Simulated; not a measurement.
**SiO2 (P3_121): Sn_Si, q = −1**

One charge state (−1) of a substitutional impurity in SiO2 (P3_121), run in a cell of 72 host atoms with 1 Si taken out and 1 Sn put in.

Program: an electronic-structure code. Level of theory: plane-wave PAW DFT, r2SCAN; relaxation and single points of a defect supercell at fixed charge in a uniform background. Results are calculated unless marked as measured.

## 1. The starting structure

The cell holds 72 atoms: 23 Si, 48 O and 1 Sn. Its edges and angles: a = 9.842 Å, b = 9.842 Å, c = 10.833 Å, α = 90.0°, β = 90.0°, γ = 120.0°. It derives from SiO2 (space group P3_121). Nearest the centre at fractional (0.266, 0.266, 0.500): Sn10 at 0.00 Å, O9 at 1.61 Å, O14 at 1.61 Å, O16 at 1.62 Å, O4 at 1.62 Å, Si30 at 3.06 Å, Si38 at 3.06 Å, Si12 at 3.06 Å. The cell carries charge −1.

Screening for the image-charge correction: ε∞ = (2.49, 2.49, 2.52), ε0 = (4.64, 4.64, 4.86), computed on the host (DFPT, PBEsol, on the r2SCAN cell), and a cell off the functional's own equilibrium shifts the ionic part.

The cell's shortest repeat is 9.8 Å.

The total moment is held at 1 μB.

## 2. Relaxation, r2SCAN

Random displacements of about 0.05 Å break the site symmetry at the start, so that the relaxation can reach a distorted minimum if there is one. Forces are taken at one point at (¼, ¼, ¼). The cell holds 1 electron more than the neutral one, with a uniform background that keeps it neutral on the whole. The electron count is odd, so at least one spin is unpaired; this run locks the moment at 1 μB.

qm1_M1.relax/input.yaml reads:

```yaml
crystal:
  lattice:
    - [9.84220413, 0.0, 0.0]
    - [-4.92110207, 8.52359881, 0.0]
    - [0.0, 0.0, 10.83306953]
  atoms:
    - { symbol: Si, position: [0.26551436, 0.26551436, 0.0] }
    - { symbol: Si, position: [0.0, 0.23448564, 0.33333333] }
    - { symbol: Si, position: [0.23448564, 0.0, 0.16666667] }
    - { symbol: O, position: [0.13451903, 0.2066065, 0.39229212] }
    - { symbol: O, position: [0.2933935, 0.42791253, 0.05895878] }
    - { symbol: O, position: [0.07208747, 0.36548097, 0.22562545] }
    - { symbol: O, position: [0.2066065, 0.13451903, 0.10770788] }
    - { symbol: O, position: [0.36548097, 0.07208747, 0.27437455] }
    - { symbol: O, position: [0.42791253, 0.2933935, 0.44104122] }
    - { symbol: Sn, position: [0.26551436, 0.26551436, 0.5] }
    - { symbol: Si, position: [0.0, 0.23448564, 0.83333333] }
    - { symbol: Si, position: [0.23448564, 0.0, 0.66666667] }
    - { symbol: O, position: [0.13451903, 0.2066065, 0.89229212] }
    - { symbol: O, position: [0.2933935, 0.42791253, 0.55895878] }
    - { symbol: O, position: [0.07208747, 0.36548097, 0.72562545] }
    - { symbol: O, position: [0.2066065, 0.13451903, 0.60770788] }
    - { symbol: O, position: [0.36548097, 0.07208747, 0.77437455] }
    - { symbol: O, position: [0.42791253, 0.2933935, 0.94104122] }
    - { symbol: Si, position: [0.26551436, 0.76551436, 0.0] }
    - { symbol: Si, position: [0.0, 0.73448564, 0.33333333] }
    - { symbol: Si, position: [0.23448564, 0.5, 0.16666667] }
    - { symbol: O, position: [0.13451903, 0.7066065, 0.39229212] }
    - { symbol: O, position: [0.2933935, 0.92791253, 0.05895878] }
    - { symbol: O, position: [0.07208747, 0.86548097, 0.22562545] }
    - { symbol: O, position: [0.2066065, 0.63451903, 0.10770788] }
    - { symbol: O, position: [0.36548097, 0.57208747, 0.27437455] }
    - { symbol: O, position: [0.42791253, 0.7933935, 0.44104122] }
    - { symbol: Si, position: [0.26551436, 0.76551436, 0.5] }
    - { symbol: Si, position: [0.0, 0.73448564, 0.83333333] }
    - { symbol: Si, position: [0.23448564, 0.5, 0.66666667] }
    - { symbol: O, position: [0.13451903, 0.7066065, 0.89229212] }
    - { symbol: O, position: [0.2933935, 0.92791253, 0.55895878] }
    - { symbol: O, position: [0.07208747, 0.86548097, 0.72562545] }
    - { symbol: O, position: [0.2066065, 0.63451903, 0.60770788] }
    - { symbol: O, position: [0.36548097, 0.57208747, 0.77437455] }
    - { symbol: O, position: [0.42791253, 0.7933935, 0.94104122] }
    - { symbol: Si, position: [0.76551436, 0.26551436, 0.0] }
    - { symbol: Si, position: [0.5, 0.23448564, 0.33333333] }
    - { symbol: Si, position: [0.73448564, 0.0, 0.16666667] }
    - { symbol: O, position: [0.63451903, 0.2066065, 0.39229212] }
    - { symbol: O, position: [0.7933935, 0.42791253, 0.05895878] }
    - { symbol: O, position: [0.57208747, 0.36548097, 0.22562545] }
    - { symbol: O, position: [0.7066065, 0.13451903, 0.10770788] }
    - { symbol: O, position: [0.86548097, 0.07208747, 0.27437455] }
    - { symbol: O, position: [0.92791253, 0.2933935, 0.44104122] }
    - { symbol: Si, position: [0.76551436, 0.26551436, 0.5] }
    - { symbol: Si, position: [0.5, 0.23448564, 0.83333333] }
    - { symbol: Si, position: [0.73448564, 0.0, 0.66666667] }
    - { symbol: O, position: [0.63451903, 0.2066065, 0.89229212] }
    - { symbol: O, position: [0.7933935, 0.42791253, 0.55895878] }
    - { symbol: O, position: [0.57208747, 0.36548097, 0.72562545] }
    - { symbol: O, position: [0.7066065, 0.13451903, 0.60770788] }
    - { symbol: O, position: [0.86548097, 0.07208747, 0.77437455] }
    - { symbol: O, position: [0.92791253, 0.2933935, 0.94104122] }
    - { symbol: Si, position: [0.76551436, 0.76551436, 0.0] }
    - { symbol: Si, position: [0.5, 0.73448564, 0.33333333] }
    - { symbol: Si, position: [0.73448564, 0.5, 0.16666667] }
    - { symbol: O, position: [0.63451903, 0.7066065, 0.39229212] }
    - { symbol: O, position: [0.7933935, 0.92791253, 0.05895878] }
    - { symbol: O, position: [0.57208747, 0.86548097, 0.22562545] }
    - { symbol: O, position: [0.7066065, 0.63451903, 0.10770788] }
    - { symbol: O, position: [0.86548097, 0.57208747, 0.27437455] }
    - { symbol: O, position: [0.92791253, 0.7933935, 0.44104122] }
    - { symbol: Si, position: [0.76551436, 0.76551436, 0.5] }
    - { symbol: Si, position: [0.5, 0.73448564, 0.83333333] }
    - { symbol: Si, position: [0.73448564, 0.5, 0.66666667] }
    - { symbol: O, position: [0.63451903, 0.7066065, 0.89229212] }
    - { symbol: O, position: [0.7933935, 0.92791253, 0.55895878] }
    - { symbol: O, position: [0.57208747, 0.86548097, 0.72562545] }
    - { symbol: O, position: [0.7066065, 0.63451903, 0.60770788] }
    - { symbol: O, position: [0.86548097, 0.57208747, 0.77437455] }
    - { symbol: O, position: [0.92791253, 0.7933935, 0.94104122] }
  host:
    repeats: [2, 2, 2]
    atoms:
      - { symbol: Si, position: [0.53102872, 0.53102872, 0.0] }
      - { symbol: Si, position: [0.0, 0.46897128, 0.66666667] }
      # ... 7 more atoms of the perfect host
total_charge: -1
basis:
  ecutwfc: 500
  xc_grid: 2
hamiltonian:
  xc: r2scan
  pseudopotentials: { kind: paw, paw: { folder: soft_1 } }
kpoints:
  mp_grid: { grid: [1, 1, 1], shift: [0.25, 0.25, 0.25] }
magnetization:
  spin_polarized: true
  initial_magnetization: 1
  spin_locking: { lock_magnetization: hard }
scf:
  occupations: { method: fixed }
  max_iter: 80
output:
  forces: true
  charged_corrections:
    epsilon: [2.49, 2.49, 2.52]
    static_epsilon: [4.64, 4.64, 4.86]
    defect_position: [0.265514, 0.265514, 0.5]
relax:
  f_tol: 0.02
  max_steps: 80
  random_displacement: { amplitude: 0.05, seed: 6183 }
checkpoint:
  write: "../qm1_M1.relax.run"
  compress: false
  write_wavefunctions: true
  write_every: 100000
```

Command:

```console
dft run input.yaml --threads 4 --pin off --max-ram 15073MiB --backend cpu --events-out ev --progress --plain --runs-dir out
```

Numbers of over 12 decimals in the logs are rounded to 6 here.

Output:

```text
[... repeated set-up lines and file paths are left out, and long positions are rounded to six places ...]
Warning: This run holds its total moment fixed (magnetization.spin_locking.lock_magnetization: hard) and mixes its density by anderson or broyden (scf.mixing.algorithm, typed or taken by auto). [...]
Engine: dft, aarch64-unknown-linux-gnu
Pseudopotentials: kind: paw
Pseudopotential: Si, paw, valence charge 4, recommended cutoff 500 eV (meta_gga), soft_1/Si.paw
Pseudopotential: O, paw, valence charge 6, recommended cutoff 500 eV (meta_gga), soft_1/O.paw
Pseudopotential: Sn, paw, valence charge 14, recommended cutoff 500 eV (meta_gga), soft_1/Sn.paw
Functional definition: r2SCAN
  parameter k0 = 0.174
  parameter k1 = 0.065
  parameter a1 = 4.9479
  exchange = r2scan_x(k0 = k0, k1 = k1, a1 = a1)
  correlation = r2scan_c
Crystal: 72 atoms, lattice volume = 908.797 Å³
Basis set: ecut = 500 eV, 23025 PW (Γ), exchange–correlation on 144×144×160 points (8 copies of the dense FFT grid, shifted against one another)
Bands: 270, of which v1, the nominal top of the filled ones, is band 198 counted from 1 (197 counted from 0)
Symmetry: 1 space group operations
k-points: 1
Non-local potential: Si, projectors of the file, l = 0: 2, l = 1: 2, l = 2: 1
Non-local potential: O, projectors of the file, l = 0: 2, l = 1: 2, l = 2: 1
Non-local potential: Sn, projectors of the file, l = 0: 2, l = 1: 2, l = 2: 2, l = 3: 1
PAW form: soft (Blöchl's): semilocal exchange-correlation on the pseudo side does not see the compensation charge
PAW frozen core: Si, regenerated for the run's functional (the file was generated under x = pbe(κ = 0.804, μ = 0.219515), c = pbe(β = 0.066725))
PAW frozen core: O, regenerated for the run's functional (the file was generated under x = pbe(κ = 0.804, μ = 0.219515), c = pbe(β = 0.066725))
PAW frozen core: Sn, regenerated for the run's functional (the file was generated under x = pbe(κ = 0.804, μ = 0.219515), c = pbe(β = 0.066725))
PAW one-centre angular grid: Si, 302 points (default); XC on 160 Gauss nodes
PAW one-centre angular grid: O, 302 points (default); XC on 160 Gauss nodes
PAW one-centre angular grid: Sn, 590 points (default); XC on 160 Gauss nodes
Initial density: superposition of atomic densities (chi_scale 0.1, normalization cell, long waves kept (reshape's long-wave potential 0.37 eV rms))
Starting moments: Σ|m| = 1 μB on 72 of 72 sites
Initial wavefunctions: pseudopotential atomic-orbital guess
Functional: x = r2scan, c = r2scan; τ floored in thin density (d = 2e-4 eV/Å³)
SCF iter   1: F=—  HF=-48125.661357 eV  |F-HF|=—  |Δ(HF+E_count)|=         —  Δρ=6.44e-2 (↑6.41e-2 ↓6.44e-2)  dr2=1.42e2  dr2_τ=4.21e0  dr2_m=5.43e-2  M=1.000 μB ∫|m|=1.015 μB  β_m=1.20  ethr=3.10e-3  ⟨swp⟩=5.0  Hψ=2056  notcnv=0  defer=140
preconditioner: auto → Resta (q_TF=auto, 2.375 Å⁻¹)  ε∞=2.9  [insulator: Δε(μ)=1.288 eV  Ē_g=15.272 eV  n_scr=212 (ndim 8)  ℏωp=20.9 eV  f_vac=0.005  ε∞_Penn≈2.9]
spin=Collinear: Resta preconditioning applied to the charge; magnetization (m = ρ↑ − ρ↓) channel mixes plain (no charge-response kernel on spin).
SCF iter   2: F=—  HF=-48098.605999 eV  |F-HF|=—  |Δ(HF+E_count)|=    2.71e1  Δρ=3.25e-2 (↑3.24e-2 ↓3.25e-2)  dr2=3.86e1  dr2_τ=3.97e-1  dr2_m=7.20e-3  M=1.000 μB ∫|m|=1.064 μB  β_m=1.20  ethr=3.10e-3  ⟨swp⟩=3.0  Hψ=967  notcnv=0  defer=140  κ⁻¹=1.0e0(r=1)
SCF iter   3: F=—  HF=-48095.253132 eV  |F-HF|=—  |Δ(HF+E_count)|=    3.35e0  Δρ=1.61e-2 (↑1.60e-2 ↓1.61e-2)  dr2=4.66e0  dr2_τ=8.52e-2  dr2_m=5.10e-3  M=1.000 μB ∫|m|=1.070 μB  β_m=1.20  ethr=3.10e-3  ⟨swp⟩=3.5  Hψ=897  notcnv=0  defer=138  κ⁻¹=5.7e-2(r=2)
SCF iter   4: F=—  HF=-48095.842348 eV  |F-HF|=—  |Δ(HF+E_count)|=   5.89e-1  Δρ=1.05e-2 (↑1.05e-2 ↓1.02e-2)  dr2=1.63e0  dr2_τ=3.96e-2  dr2_m=1.35e-3  M=1.000 μB ∫|m|=1.051 μB  β_m=1.20  ethr=1.18e-3  ⟨swp⟩=2.5  Hψ=488  notcnv=0  defer=141  κ⁻¹=6.6e-3(r=3)
SCF iter   5: F=—  HF=-48096.111531 eV  |F-HF|=—  |Δ(HF+E_count)|=   2.69e-1  Δρ=1.65e-3 (↑1.65e-3 ↓1.40e-3)  dr2=7.62e-2  dr2_τ=1.19e-3  dr2_m=1.74e-3  M=1.000 μB ∫|m|=1.030 μB  β_m=1.20  ethr=4.13e-4  ⟨swp⟩=3.0  Hψ=704  notcnv=0  defer=141  κ⁻¹=6.4e-4(r=4)
SCF iter   6: F=—  HF=-48096.135426 eV  |F-HF|=—  |Δ(HF+E_count)|=   2.39e-2  Δρ=9.13e-4 (↑9.13e-4 ↓8.74e-4)  dr2=1.75e-2  dr2_τ=5.13e-4  dr2_m=4.89e-5  M=1.000 μB ∫|m|=1.031 μB  β_m=1.20  ethr=1.93e-5  ⟨swp⟩=3.0  Hψ=825  notcnv=0  defer=141  κ⁻¹=1.4e-4(r=5)
SCF iter   7: F=—  HF=-48096.143669 eV  |F-HF|=—  |Δ(HF+E_count)|=   8.24e-3  Δρ=4.55e-4 (↑4.34e-4 ↓4.55e-4)  dr2=4.08e-3  dr2_τ=1.22e-4  dr2_m=5.85e-5  M=1.000 μB ∫|m|=1.035 μB  β_m=1.20  ethr=4.44e-6  ⟨swp⟩=2.0  Hψ=774  notcnv=0  defer=141  κ⁻¹=2.7e-5(r=6)
SCF iter   8: F=—  HF=-48096.147626 eV  |F-HF|=—  |Δ(HF+E_count)|=   3.96e-3  Δρ=2.12e-4 (↑2.12e-4 ↓2.04e-4)  dr2=9.21e-4  dr2_τ=2.17e-5  dr2_m=8.15e-6  M=1.000 μB ∫|m|=1.032 μB  β_m=1.20  ethr=1.03e-6  ⟨swp⟩=2.5  Hψ=822  notcnv=0  defer=141  κ⁻¹=8.3e-6(r=7)
SCF iter   9: F=—  HF=-48096.148365 eV  |F-HF|=—  |Δ(HF+E_count)|=   7.39e-4  Δρ=6.92e-5 (↑6.71e-5 ↓6.92e-5)  dr2=1.05e-4  dr2_τ=2.38e-6  dr2_m=2.25e-6  M=1.000 μB ∫|m|=1.032 μB  β_m=1.20  ethr=2.33e-7  ⟨swp⟩=2.0  Hψ=704  notcnv=0  defer=141  κ⁻¹=1.8e-6(r=8)
SCF iter  10: F=—  HF=-48096.148440 eV  |F-HF|=—  |Δ(HF+E_count)|=   7.49e-5  Δρ=3.89e-5 (↑3.89e-5 ↓3.79e-5)  dr2=3.25e-5  dr2_τ=7.93e-7  dr2_m=1.73e-7  M=1.000 μB ∫|m|=1.032 μB  β_m=1.20  ethr=2.66e-8  ⟨swp⟩=2.0  Hψ=801  notcnv=0  defer=141  κ⁻¹=5.3e-7(r=8)
SCF iter  11: F=—  HF=-48096.148456 eV  |F-HF|=—  |Δ(HF+E_count)|=   1.64e-5  Δρ=1.69e-5 (↑1.66e-5 ↓1.69e-5)  dr2=5.46e-6  dr2_τ=1.85e-7  dr2_m=8.80e-8  M=1.000 μB ∫|m|=1.032 μB  β_m=1.20  ethr=2.53e-9  ⟨swp⟩=2.5  Hψ=1712  notcnv=0  κ⁻¹=2.0e-6(r=8)
SCF iter  12: F=-48096.148460 eV  HF=-48096.148459 eV  |F-HF|=3.86e-7  |Δ(HF+E_count)|=   3.42e-6  Δρ=6.93e-6 (↑6.93e-6 ↓6.56e-6)  dr2=1.20e-6  dr2_τ=2.51e-8  dr2_m=1.34e-8  M=1.000 μB ∫|m|=1.032 μB  ethr=1.38e-9  ⟨swp⟩=3.5  Hψ=1286  notcnv=0
SCF 1 converged in 12 iterations: F = -48096.148460 eV  dr2 = 1.20e-6
  greatest PAW one-centre occupation: 0.996 electrons in one spin orbital (limit 2), on the Sn atom at site 9 (counted from 0), in its partial waves of l = 2
relax step   1: F+E_penalty+E_count = -48096.14845977 eV  Δ(F+E_penalty+E_count) = +0.000e0 eV  max|allowed force component| = 2.068e1 eV/Å  Δτ_max = 0.0000 Å  (12 SCF iters, dr2 threshold 1.00e-5 eV, accepted)
[... the SCF cycles and remarks between the steps are left out from here to the last step ...]
[...]
relax step  10: F+E_penalty+E_count = -48109.81291532 eV  Δ(F+E_penalty+E_count) = -1.462e-2 eV  max|allowed force component| = 1.200e-1 eV/Å  Δτ_max = 0.1111 Å  (10 SCF iters, dr2 threshold 1.82e-6 eV, accepted)
relax step  11: F+E_penalty+E_count = -48109.81751242 eV  Δ(F+E_penalty+E_count) = -4.597e-3 eV  max|allowed force component| = 8.767e-2 eV/Å  Δτ_max = 0.0408 Å  (8 SCF iters, dr2 threshold 9.01e-7 eV, accepted)
relax step  12: F+E_penalty+E_count = -48109.81840531 eV  Δ(F+E_penalty+E_count) = -8.929e-4 eV  max|allowed force component| = 1.739e-2 eV/Å  Δτ_max = 0.0111 Å  (6 SCF iters, dr2 threshold 3.81e-6 eV, accepted)
iter 1 solved again at ethr=3.17e-10 eV; its pass at ethr=3.10e-3 eV (dr2=1.25e-6 eV) is discarded
SCF iter   1: F=—  HF=-48109.818405 eV  |F-HF|=—  |Δ(HF+E_count)|=         —  Δρ=7.38e-6 (↑7.21e-6 ↓7.38e-6)  dr2=1.25e-6  dr2_τ=2.55e-8  dr2_m=1.39e-8  M=1.000 μB ∫|m|=1.116 μB  β_m=1.20  ethr=3.17e-10  ⟨swp⟩=1.0  Hψ=1228  notcnv=0  defer=137
SCF iter   2: F=—  HF=-48109.818405 eV  |F-HF|=—  |Δ(HF+E_count)|=   3.52e-7  Δρ=5.09e-6 (↑5.09e-6 ↓5.07e-6)  dr2=6.47e-7  dr2_τ=1.11e-8  dr2_m=5.00e-10  M=1.000 μB ∫|m|=1.116 μB  β_m=1.20  ethr=3.17e-10  ⟨swp⟩=2.0  Hψ=411  notcnv=0  defer=137  κ⁻¹=1.0e0(r=1)
SCF iter   3: F=—  HF=-48109.818405 eV  |F-HF|=—  |Δ(HF+E_count)|=   4.90e-7  Δρ=2.19e-6 (↑2.19e-6 ↓2.16e-6)  dr2=1.45e-7  dr2_τ=2.35e-9  dr2_m=1.19e-9  M=1.000 μB ∫|m|=1.116 μB  β_m=1.20  ethr=1.64e-10  ⟨swp⟩=2.0  Hψ=652  notcnv=0  defer=137  κ⁻¹=9.3e-2(r=2)
SCF iter   4: F=-48109.818406 eV  HF=-48109.818406 eV  |F-HF|=1.65e-8  |Δ(HF+E_count)|=   1.53e-7  Δρ=7.93e-7 (↑7.58e-7 ↓7.93e-7)  dr2=2.55e-8  dr2_τ=2.86e-10  dr2_m=5.04e-10  M=1.000 μB ∫|m|=1.116 μB  ethr=2.53e-11  ⟨swp⟩=4.0  Hψ=1321  notcnv=0
SCF 13 converged in 4 iterations: F = -48109.818406 eV  dr2 = 2.55e-8
relax step  13: F+E_penalty+E_count = -48109.81840558 eV  Δ(F+E_penalty+E_count) = -2.787e-7 eV  max|allowed force component| = 1.745e-2 eV/Å  Δτ_max = 0.0000 Å  (4 SCF iters, accepted)
NSCF: frozen V_eff on 1 k-points
the band table was solved once a step of the walk had ended and its energy, with any forces and stress, was formed, with the checks that follow a solve (2915 applications of the Hamiltonian). They found nothing against the state; [...]
iter 1 solved again at ethr=6.48e-12 eV; its pass at ethr=3.10e-3 eV (dr2=2.56e-8 eV) is discarded
SCF iter   1: F=—  HF=-48109.818406 eV  |F-HF|=—  |Δ(HF+E_count)|=         —  Δρ=7.94e-7 (↑7.58e-7 ↓7.94e-7)  dr2=2.56e-8  dr2_τ=2.86e-10  dr2_m=5.05e-10  M=1.000 μB ∫|m|=1.116 μB  β_m=1.20  ethr=6.48e-12  ⟨swp⟩=1.0  Hψ=1502  notcnv=0
SCF iter   2: F=-48109.818406 eV  HF=-48109.818406 eV  |F-HF|=1.13e-8  |Δ(HF+E_count)|=   7.79e-9  Δρ=5.55e-7 (↑5.55e-7 ↓5.49e-7)  dr2=1.52e-8  dr2_τ=1.12e-10  dr2_m=1.77e-11  M=1.000 μB ∫|m|=1.116 μB  ethr=6.47e-12  ⟨swp⟩=2.5  Hψ=944  notcnv=0
SCF 14 converged in 2 iterations: F = -48109.818406 eV  dr2 = 1.52e-8
NSCF: frozen V_eff on 1 k-points
the band table was solved once a step of the walk had ended and its energy, with any forces and stress, was formed, with the checks that follow a solve (1882 applications of the Hamiltonian). They found nothing against the state; [...]
SCF converged after 2 iterations
Stability not checked: this state was not tested for a lower state beside it, because the mixer in use, unlike msr1, does not test its closes by its own steps (another_mixer; see scf.mixing.algorithm and scf.lower_state_search)
Magnetization: 1.0000 μB (198.0000 up, 197.0000 down)
Absolute magnetization: 1.1183 μB (∫|ρ↑−ρ↓|, with the PAW one-centre terms)
Spin contamination: 0.0043 ħ² per cell (⟨S²⟩ above its minimum at these occupations)
Per-site moments (μB) at R_I (Å): [(3.1097609279338364e-5, 0.664166), (-0.000947199, 0.656962), (-5.791995940634371e-6, 0.663393), [... 69 left out ...]
Free energy (F): -48109.818406 eV
Harris-Foulkes:  -48109.818406 eV  (|F-HF|=1.13e-8)
Internal energy: -48109.818406 eV  (E = F + TS)
E sigma→0 (E₀):  -48109.818406 eV
Fermi energy:    6.145961 (↑ 6.145961, ↓ 2.832505) eV
--- Per-component energies (eV) ---
  E_band       = -1984.645353
  E_kinetic    = 9536.722884
  E_local      = -24546.472991  (includes V_loc(G=0)·N_el)
  E_nonlocal   = 3119.715656
  E_hartree    = 9193.096929
  E_xc         = -4793.007032
  E_vxc        = -6268.642868  (∫ρ·V_xc dr)
  E_paw        = -24282.768348  (= ΣΔE_a)
  E_vpaw       = -2604.473891  (= ΣTr[D̂ρ^β])
  E_aug_tail   = 0.013643  (compensation charges beyond the density's cutoff)
  E_vtau       = 392.297757  (kinetic-family band-sum trace: ∫τ·v_τ [+ j·A + Jᵃ·Aᵃ] dr)
  E_ewald      = -16334.563333
  E_core_change = -2.555814  (= ΣΔE_core)
  E_smearing   = -0.000000  (= −TS)
  E_closure    = 0.000000  (closes the sum)
  E_deformation_potential = -12.060513  (in the stress; not in F)
  Σ components = -48109.818406   (vs F -48109.818406, Δ=0.00e0)
--- Forces (eV/Å), atoms counted from 1 ---
  atom   1  Si    -0.00461839    -0.00486538    -0.00634420
  atom   2  Si     0.00454909     0.00724609     0.00457574
  [... 1 atom left out ...]
  atom   4  O     -0.00069233    -0.00164659     0.00433592
  [... 4 atoms left out ...]
  atom   9  O      0.00393881     0.00041400    -0.00146663
  atom  10  Sn     0.00313883    -0.00973612    -0.00015502
  [... 1 atom left out ...]
  atom  12  Si    -0.00485201     0.00435689    -0.00575629
  [... 1 atom left out ...]
  atom  14  O      0.00406685    -0.00537541    -0.00426479
  [... 1 atom left out ...]
  atom  16  O     -0.00106506     0.00543608    -0.00494131
  [... 13 atoms left out ...]
  atom  30  Si    -0.01742360    -0.00754479     0.00597506
  [... 1 atom left out ...]
  atom  32  O     -0.00047865    -0.00002135    -0.00035123
  [... 5 atoms left out ...]
  atom  38  Si    -0.00453614    -0.00581462     0.00293635
  [... 34 atoms left out ...]
  max |Σ_I F_I| component: 1.17e-3 eV/Å
--- Charged-cell corrections in eV (Makov–Payne, q = -1.000 e, ε = [4.640, 4.640, 4.860]) ---
  F (periodic)     = -48109.818406  (uncorrected; the corrections below are reported, never added to it)
  E_corr1          = +0.447975  (monopole, q²α_M/2ε̄L, of the cell on which ε is isotropic)
  F Makov-Payne    = -48109.370431  (F + E_corr1; no measured alignment; for a localised charge, not one spread in a band: unchecked)
  no potential alignment in this run, which stands beside a crystal: run the host's input off dft write-host-input, and read the two finished runs by dft place-levels (neither reads a slab, a wire or a sheet, whose cell leaves a vacuum)
--- Band table (eV) ---
  k-point 0 ↑: bands = ["-18.0684", "-17.9096", "-17.8702", "-17.8240", [... 262 left out ...] "15.0810", "15.1151", "15.1670", "15.2245"]
  k-point 0 ↓: bands = ["-18.0665", "-17.9068", "-17.8686", "-17.8214", [... 262 left out ...] "15.0962", "15.1408", "15.1807", "15.2391"]
--- Relaxed structure (13 steps of the walk, 13 accepted, 0 SCFs on fresh bases) ---
  F+E_penalty+E_count = -48109.81840558 eV   max|allowed force component| = 1.745e-2 eV/Å
  atoms:
    - { symbol: Si, position: [0.270242, 0.270093, -0.001886] }
    - { symbol: Si, position: [-0.003703, 0.216645, 0.320987] }
    [... 1 atom left out ...]
    - { symbol: O, position: [0.121707, 0.165364, 0.354935] }
    [... 4 atoms left out ...]
    - { symbol: O, position: [0.471281, 0.307394, 0.449543] }
    - { symbol: Sn, position: [0.275096, 0.307511, 0.491734] }
    [... 1 atom left out ...]
    - { symbol: Si, position: [0.230841, 0.005577, 0.666729] }
    [... 1 atom left out ...]
    - { symbol: O, position: [0.366817, 0.492803, 0.611747] }
    [... 1 atom left out ...]
    - { symbol: O, position: [0.199510, 0.139500, 0.620299] }
    [... 13 atoms left out ...]
    - { symbol: Si, position: [0.243608, 0.522238, 0.684511] }
    [... 1 atom left out ...]
    - { symbol: O, position: [0.291110, 0.933972, 0.557849] }
    [... 5 atoms left out ...]
    - { symbol: Si, position: [0.513949, 0.235184, 0.335034] }
    [... 34 atoms left out ...]
```

The job ended after 9.6 min (4 threads of Arm Neoverse V1, shared host; peak memory 3.7 GiB).

(Continued in part 2 of 2.)

[Logs are printed without paths, hosts, clocks, repeated set-up lines and the standing remarks that a program may print on its own settings, such as how far it seeks lower states.]

[Hosts, paths, dates, database ids (printed as entryN), source tags and the programs' standing remarks are cut or masked in the printed files.]

[A defect's name tells the site on which it was built; relaxed atoms can leave that site.]

[For some hosts the program warned that the k-mesh of the response run may be too coarse for force constants and the static dielectric constant; such warnings are not shown here.]
